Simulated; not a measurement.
**LiTaO3 (R3c): how G0W0 depends on its starting point**

How much of the starting functional survives in the G0W0 gap of LiTaO3 (R3c)?

Program: an electronic-structure code. Level of theory: G0W0 on several functionals, plane waves, PAW. Results are calculated unless marked as measured.

**1. The starting structure**

The structure is trigonal, space group R3c (No. 161). The conventional cell has a = 5.154 Å, b = 5.154 Å, c = 13.783 Å, α = 90.00°, β = 90.00°, γ = 120.00°. Nearest to Li lie 6 O at 2.04 to 2.31 Å. Ta has 6 O at 1.91 to 2.07 Å nearest. Nearest to O lie 2 Ta at 1.91 to 2.07 Å and 2 Li at 2.04 to 2.31 Å. Farther neighbours and most contacts between anions are not listed.

The cell and positions come from the Crystallography Open Database and are kept as given unless a step says otherwise. Spin-orbit coupling is left out unless a step names it. The default PAW set here is soft_2. Its files were made with PBE.

**2. G0W0 on LDA**

G0W0 replaces the xc potential by the self-energy, built once from these orbitals. Only a window of levels is corrected, while the sums run over the empty bands that the input names.

This step: G0W0 on LDA, plane waves, PAW.

Input file input.yaml:

```yaml
crystal:
  lattice:
    - [2.577, 1.4878316437, 4.5943333333]
    - [-2.577, 1.4878316437, 4.5943333333]
    - [0.0, -2.9756632874, 4.5943333333]
  atoms:
    - { symbol: Li, position: [0.2808, 0.2808, 0.2808] }
    - { symbol: Li, position: [0.7808, 0.7808, 0.7808] }
    - { symbol: Ta, position: [0.0009, 0.0009, 0.0009] }
    - { symbol: Ta, position: [0.5009, 0.5009, 0.5009] }
    - { symbol: O, position: [0.11927, 0.3637, 0.72643] }
    - { symbol: O, position: [0.72643, 0.11927, 0.3637] }
    - { symbol: O, position: [0.3637, 0.72643, 0.11927] }
    - { symbol: O, position: [0.22643, 0.8637, 0.61927] }
    - { symbol: O, position: [0.8637, 0.61927, 0.22643] }
    - { symbol: O, position: [0.61927, 0.22643, 0.8637] }
kpoints:
  mp_grid: { grid: [4, 4, 4] }
hamiltonian:
  xc: lda
scf:
  occupations: { method: fixed }
gw:
  n_empty_bands: 579
  ecut_chi: 180.0
  qp_bands: [v3, c3]
  qp_kpoints: band_edges
  screening: { model: contour_deformation }
```

Started as:

```bash
$ dft run input.yaml --threads 3 --pin off --max-ram 92160MiB --backend cuda --events-out ev --progress --plain --runs-dir out --devices 1 --max-vram 13GiB  # rebuilt from the run's record
```

Numbers of over 12 decimals in the logs are rounded to 6 here.

What it wrote:

```text
GPUs: using 1 of 1 available (devices: 1).
Engine: dft, x86_64-unknown-linux-gnu
Pseudopotentials: kind: paw
Pseudopotential: Li, paw, valence charge 3, recommended cutoff 420 eV (normal), Li.paw
Pseudopotential: Ta, paw, valence charge 13, recommended cutoff 420 eV (normal), Ta.paw
Pseudopotential: O, paw, valence charge 6, recommended cutoff 420 eV (normal), O.paw
Functional definition: SPW92
  exchange = slater_x
  correlation = pw_c
device memory: the entry about to start is reckoned to put 2.4 GiB on a device that reports 56.8 GiB free (of which the cap on the GPU budget leaves the run 13.0 GiB)
GPU FFT provider: cuFFT
GPU libraries: cuBLAS 13.8.2, cuFFT 12.4.0, cuSOLVER 12.3.4
Crystal: 10 atoms, lattice volume = 105.692 Å³
Basis set: ecut = 420 eV, 2079 PW (Γ)
Bands: 44, of which v1, the nominal top of the filled ones, is band 34 counted from 1 (33 counted from 0)
Symmetry: 6 space group operations
Space group: R3c (ITA 161), of the structure as read, at distance tolerance 4.7e-5 Å
k-points: 13 of 64 (time reversal used)
Non-local potential: Li, projectors of the file, l = 0: 3, l = 1: 2, l = 2: 1
Non-local potential: Ta, projectors of the file, l = 0: 3, l = 1: 2, l = 2: 2, l = 3: 1
Non-local potential: O, projectors of the file, l = 0: 2, l = 1: 2, l = 2: 1
PAW form: soft (Blöchl's): semilocal exchange-correlation on the pseudo side does not see the compensation charge
PAW frozen core: Ta, regenerated for the run's functional, and the local potential with it (the file was generated under x = pbe(κ = 0.804, μ = 0.219515), c = pbe(β = 0.066725))
PAW frozen core: O, regenerated for the run's functional, and the local potential with it (the file was generated under x = pbe(κ = 0.804, μ = 0.219515), c = pbe(β = 0.066725))
PAW one-centre angular grid: Li, 110 points (default); XC on 64 Gauss nodes
PAW one-centre angular grid: Ta, 590 points (default); XC on 64 Gauss nodes
PAW one-centre angular grid: O, 110 points (default); XC on 64 Gauss nodes
Initial density: superposition of atomic densities (neutral atoms: chi_scale 0, normalization atom), corrected by the library's trained network
Initial wavefunctions: pseudopotential atomic-orbital guess
GPU buffer pool allocated for 64000 grid points (all kernels)
GPU transforms: local potential and band sums: pruned to the plane-wave sphere, on 40×40×40
Functional: x = slater, c = lda
SCF iter   1: F=—  HF=-23112.874648 eV  |F-HF|=—  |Δ(HF+E_count)|=         —  Δρ=2.06e-2  dr2=4.28e-1  ethr=1.77e-3  ⟨swp⟩=5.0  Hψ=2098  notcnv=0  defer=94
preconditioner: auto → Resta (q_TF=auto, 2.535 Å⁻¹)  ε∞=5.2  [insulator: Δε(μ)=3.503 eV  Ē_g=12.228 eV  n_scr=26 (ndim 8)  ℏωp=25.0 eV  f_vac=0.018  ε∞_Penn≈5.2]
SCF iter   2: F=—  HF=-23112.773782 eV  |F-HF|=—  |Δ(HF+E_count)|=   1.01e-1  Δρ=6.56e-3  dr2=2.14e-2  ethr=6.29e-4  ⟨swp⟩=2.0  Hψ=927  notcnv=0  defer=99
SCF iter   3: F=—  HF=-23112.767026 eV  |F-HF|=—  |Δ(HF+E_count)|=   6.76e-3  Δρ=2.35e-3  dr2=3.11e-3  ethr=3.15e-5  ⟨swp⟩=2.0  Hψ=845  notcnv=0  defer=104
SCF iter   4: F=—  HF=-23112.765789 eV  |F-HF|=—  |Δ(HF+E_count)|=   1.24e-3  Δρ=4.65e-4  dr2=1.75e-4  ethr=4.57e-6  ⟨swp⟩=2.0  Hψ=964  notcnv=0  defer=104
SCF iter   5: F=—  HF=-23112.765763 eV  |F-HF|=—  |Δ(HF+E_count)|=   2.62e-5  Δρ=5.67e-5  dr2=5.83e-6  ethr=2.57e-7  ⟨swp⟩=2.1  Hψ=833  notcnv=0  defer=50
SCF iter   6: F=—  HF=-23112.765762 eV  |F-HF|=—  |Δ(HF+E_count)|=   5.93e-7  Δρ=1.97e-5  dr2=5.98e-7  ethr=8.57e-9  ⟨swp⟩=2.9  Hψ=958  notcnv=0  defer=50
SCF iter   7: F=-23112.765762 eV  HF=-23112.765762 eV  |F-HF|=3.69e-9  |Δ(HF+E_count)|=   1.04e-8  Δρ=3.45e-6  dr2=1.50e-8  ethr=1.47e-10  ⟨swp⟩=11.5  Hψ=2108  notcnv=0
SCF 1 converged in 7 iterations: F = -23112.765762 eV  dr2 = 1.50e-8
  greatest PAW one-centre occupation: 1.000 electrons in one spin orbital (limit 2), on the Ta atom at site 3 (counted from 0), in its partial waves of l = 0
device memory: the entry about to start is reckoned to put 3.1 GiB on a device that reports 56.8 GiB free (of which the cap on the GPU budget leaves the run 13.0 GiB)
NSCF: frozen V_eff on 13 k-points
the band table was solved once the SCF had ended and its energy, with any forces and stress, was formed, with the checks that follow a solve (2313 applications of the Hamiltonian). They found nothing against the state; the energy, forces and stress were not computed again (output.eigenvalues in the input reference)
device memory: the entry about to start is reckoned to put 6.9 GiB on a device that reports 56.6 GiB free (of which the cap on the GPU budget leaves the run 13.0 GiB)
NSCF: frozen V_eff on 13 k-points
G₀W₀ screening: q 1/13
[... further progress lines ...]
device memory: the entry about to start is reckoned to put 0.7 GiB on a device that reports 55.5 GiB free (of which the cap on the GPU budget leaves the run 13.0 GiB)
NSCF: frozen V_eff on 1 k-points
device memory: the entry about to start is reckoned to put 0.7 GiB on a device that reports 55.6 GiB free (of which the cap on the GPU budget leaves the run 13.0 GiB)
NSCF: frozen V_eff on 1 k-points
device memory: the entry about to start is reckoned to put 0.7 GiB on a device that reports 55.6 GiB free (of which the cap on the GPU budget leaves the run 13.0 GiB)
NSCF: frozen V_eff on 1 k-points
SCF converged after 7 iterations
Free energy (F): -23112.765762 eV
Harris-Foulkes:  -23112.765762 eV  (|F-HF|=3.69e-9)
Internal energy: -23112.765762 eV  (E = F + TS)
E sigma→0 (E₀):  -23112.765762 eV
Fermi energy:    7.294415 eV
--- Per-component energies (eV) ---
  E_band       = -607.173075
  E_kinetic    = 1816.849474
  E_local      = -4002.347858  (includes V_loc(G=0)·N_el)
  E_nonlocal   = 273.771760
  E_hartree    = 1389.493438
  E_xc         = -888.484591
  E_vxc        = -993.339285  (∫ρ·V_xc dr)
  E_paw        = -17218.737825  (= ΣΔE_a)
  E_vpaw       = -481.108835  (= ΣTr[D̂ρ^β])
  E_aug_tail   = 0.015459  (compensation charges beyond the density's cutoff)
  E_ewald      = -4484.424955
  E_core_change = 1.099334  (= ΣΔE_core)
  E_smearing   = -0.000000  (= −TS)
  E_closure    = 0.000000  (closes the sum)
  Σ components = -23112.765762   (vs F -23112.765762, Δ=0.00e0)
--- Band table (eV; the first three rows and the last of 13) ---
  k-point 0: bands = [... 30 lower, 6.8225, 6.9414, 7.2944, 7.2944, 11.0898, 11.0898, 11.4427, 13.1785, ... 6 higher]
  k-point 1: bands = [... 30 lower, 6.9021, 6.9575, 7.1213, 7.2350, 11.3689, 11.4055, 11.8225, 13.0758, ... 6 higher]
  k-point 2: bands = [... 30 lower, 6.9593, 6.9593, 7.0670, 7.0670, 11.8889, 11.8889, 12.5634, 12.5634, ... 6 higher]
  k-point 12: bands = [... 30 lower, 7.0103, 7.0103, 7.0103, 7.0103, 12.4670, 12.4670, 12.7704, 12.7704, ... 6 higher]
--- G₀W₀: contour deformation, 6 samples at zero and on the imaginary axis and 1 off it, 64 q-points, 579 empty bands' worth ---
  eigenvalues of the whole cell's RPA ε∞ on this k-mesh (on a slab, of 1 + 4πα/V) = 4.9107, 4.9107, 5.0094; static W/v taken at q = 0 is 0.202342
  bands read: the sum over 613 bands ends inside a degenerate multiplet in 4 slots, whose members it reads at an even weight; the widest, k=12: bands 611 to 614 (counted from 1) at 3/4 each
  gw.qp_kpoints: band_edges: 13 of 13 stored k-points solved, in 1 pass; an edge of the gap read off the rows below is read off those points alone
    ik  band        ε_KS         Σx   Σc(E_QP)       V_xc       Z   E_QP_lin       E_QP  E_QP is
     0    32      6.9414   -25.9067     4.1350   -21.1475  0.7465     6.3113     6.3172  root
     0    33      7.2944   -25.9467     4.3523   -20.9754  0.7411     6.6695     6.6754  root
     0    34      7.2944   -25.9467     4.3523   -20.9754  0.7411     6.6695     6.6754  root
     0    35     11.0898   -13.6322    -4.8433   -19.5949  0.7952    12.2242    12.2092  root
     0    36     11.0898   -13.6322    -4.8433   -19.5949  0.7952    12.2242    12.2092  root
     0    37     11.4427   -13.9396    -4.7671   -19.8054  0.7894    12.5565    12.5413  root
     1    32      6.9575   -25.7371     4.3762   -20.7092  0.7406     6.2989     6.3058  root
     1    33      7.1213   -25.5795     4.3981   -20.5486  0.7379     6.4821     6.4886  root
     1    34      7.2350   -25.8763     4.3747   -20.8800  0.7397     6.6074     6.6134  root
     1    35     11.3689   -13.9412    -4.8400   -19.8989  0.7909    12.5021    12.4865  root
     1    36     11.4055   -13.7379    -4.8445   -19.7040  0.7912    12.5429    12.5272  root
     1    37     11.8225   -14.2656    -4.8959   -20.2942  0.7838    12.9728    12.9552  root
     2    32      6.9593   -25.8393     4.4387   -20.7445  0.7400     6.2962     6.3032  root
     2    33      7.0670   -25.6513     4.4123   -20.6020  0.7375     6.4235     6.4302  root
     2    34      7.0670   -25.6513     4.4123   -20.6020  0.7375     6.4235     6.4302  root
     2    35     11.8889   -14.0525    -4.9307   -20.1147  0.7837    13.0380    13.0204  root
     2    36     11.8889   -14.0525    -4.9307   -20.1147  0.7837    13.0380    13.0204  root
     2    37     12.5634   -14.4875    -5.0274   -20.6722  0.7733    13.7420    13.7207  root
     3    32      6.9063   -25.6519     4.3927   -20.6175  0.7387     6.2578     6.2646  root
     3    33      7.1032   -25.9659     4.3015   -21.0408  0.7418     6.4736     6.4796  root
     3    34      7.2051   -25.8072     4.4485   -20.7266  0.7383     6.5667     6.5731  root
     3    35     11.1790   -13.8018    -4.8172   -19.7318  0.7935    12.3068    12.2918  root
     3    36     11.8142   -14.2741    -4.8175   -20.2197  0.7831    12.9597    12.9423  root
     3    37     12.0017   -14.5551    -4.8492   -20.5386  0.7801    13.1537    13.1359  root
[...]
11    36     11.6868   -14.2725    -4.7657   -20.1562  0.7849    12.8211    12.8047  root
    11    37     12.5156   -14.7124    -5.0461   -20.9357  0.7728    13.7147    13.6928  root
    12    32      7.0103   -25.6352     4.4100   -20.5837  0.7380     6.3621     6.3689  root
    12    33      7.0103   -25.6352     4.4100   -20.5837  0.7380     6.3621     6.3689  root
    12    34      7.0103   -25.6352     4.4100   -20.5837  0.7380     6.3621     6.3689  root
    12    35     12.4670   -13.8299    -5.1378   -20.1026  0.7777    13.6219    13.6018  root
    12    36     12.4670   -13.8299    -5.1378   -20.1026  0.7777    13.6219    13.6018  root
    12    37     12.7704   -15.0356    -5.1859   -21.4110  0.7665    13.9844    13.9598  root
```

Run time: 72 s. Hardware: 1 × NVIDIA H100 80GB HBM3 (shared by 6 runs) with 3 threads of AMD EPYC 7R13 (Zen 3), shared host; peak memory 2.1 GiB.

The column dr2 measures how far the density is from self-consistency, as an energy; F and HF (Harris–Foulkes) agree once it is small.

This step gave:

| Property | Result |
| --- | --- |
| bands summed | 613 |
| RPA ε∞ on this mesh (eigenvalues) | 4.911, 4.911, 5.009 |
| plane waves in the screening matrix | 563 |
| q-points in the mesh | 64 |
| G0W0 gap on the mesh | 5.534 eV |
| k of the valence top | 0, 0, 0 |
| k of the conduction bottom | 0, 0, 0 |
| starting gap on the mesh | 3.795 eV |
| Z at the valence top | 0.7411 |
| Z at the conduction bottom | 0.7952 |
| least direct G0W0 gap on the computed points | 5.534 eV |

The gap on the mesh goes from 3.80 eV to 5.53 eV, a correction of +1.74 eV. Between the two edge states, bare exchange in place of the xc potential would open the gap by 10.93 eV, and correlation takes back 9.20 eV.

[end of part 1 of 2]

[Paths, hosts, dates, memory and timing lines, banners, echoed tables and standing remarks are left out of the program output.]

[Logs are printed without paths, hosts, clocks, repeated set-up lines and the standing remarks that a program may print on its own settings, such as how far it seeks lower states.]

[Runs of the session that timed out or met a known fault of the program may be left out.]

[Cells called generated may have been cut or substituted from an entry of the Crystallography Open Database or the Materials Project.]

[Hosts, paths, dates, database ids (printed as entryN), source tags and the programs' standing remarks are cut or masked in the printed files.]
